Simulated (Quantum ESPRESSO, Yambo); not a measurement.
Two runs on BN (Fmm2).

```
B N
1.0
     0.00000    3.49532    2.16609
     1.25163    0.00000    2.16609
     1.25163    3.49532    0.00000
B N
1 1
Direct
  0.00005 0.00005 0.99995
  0.66667 0.66667 0.33333
```

The cell and positions are those that the Materials Project relaxed with its own functionals (PBE, PBE+U or r2SCAN), kept fixed. This is not the form that BN usually takes at ambient conditions.

The first (Yambo, G0W0 on LDA, norm-conserving files, 6×6×6 mesh, 95 bands, screening to 231.3 eV, Godby-Needs plasmon pole) moved the gap on the mesh from 3.68 eV to 5.41 eV.

Q: What gap does the second give (Yambo, G0W0 on LDA, norm-conserving files, 6×6×6 mesh, 227 bands, screening to 353.7 eV, Godby-Needs plasmon pole)?

5.48 eV, that is +0.07 eV from the first. More bands and a higher cutoff deepen the correlation part, unequally for the two edges.

A denser mesh or path gives a starting gap of 3.61 eV: the GW mesh misses a band edge, so its gaps are not the fundamental one.

The 6×6×6 mesh is coarse for this cell, which bears on the long-range parts of exchange and screening.

Measured cost of this study's runs, whether or not they are used above (LDA, BN, 2 atoms, cutoff 72 Ry), all on 4 MPI ranks of Arm Neoverse V1, shared host:

| program | run | k-mesh | bands | wall time |
| --- | --- | --- | --- | --- |
| Quantum ESPRESSO's pw.x | SCF | 10×10×10 | – | 9.4 s |
| Quantum ESPRESSO's pw.x | states at fixed density | 6×6×6 | 227 | 46 s |

Each time is that of one step. Some steps read the files of earlier runs, which need not all be listed here.

[Paths, hosts, dates, memory and timing lines, banners, echoed tables and standing remarks are left out of the program output.]

[Logs are printed without paths, hosts, clocks, repeated set-up lines and the standing remarks that a program may print on its own settings, such as how far it seeks lower states.]

[Runs of the session that timed out or met a known fault of the program may be left out.]

[Hosts, paths, dates, database ids (printed as entryN), source tags and the programs' standing remarks are cut or masked in the printed files.]

[This study's Quantum ESPRESSO runs used version 7.5.]
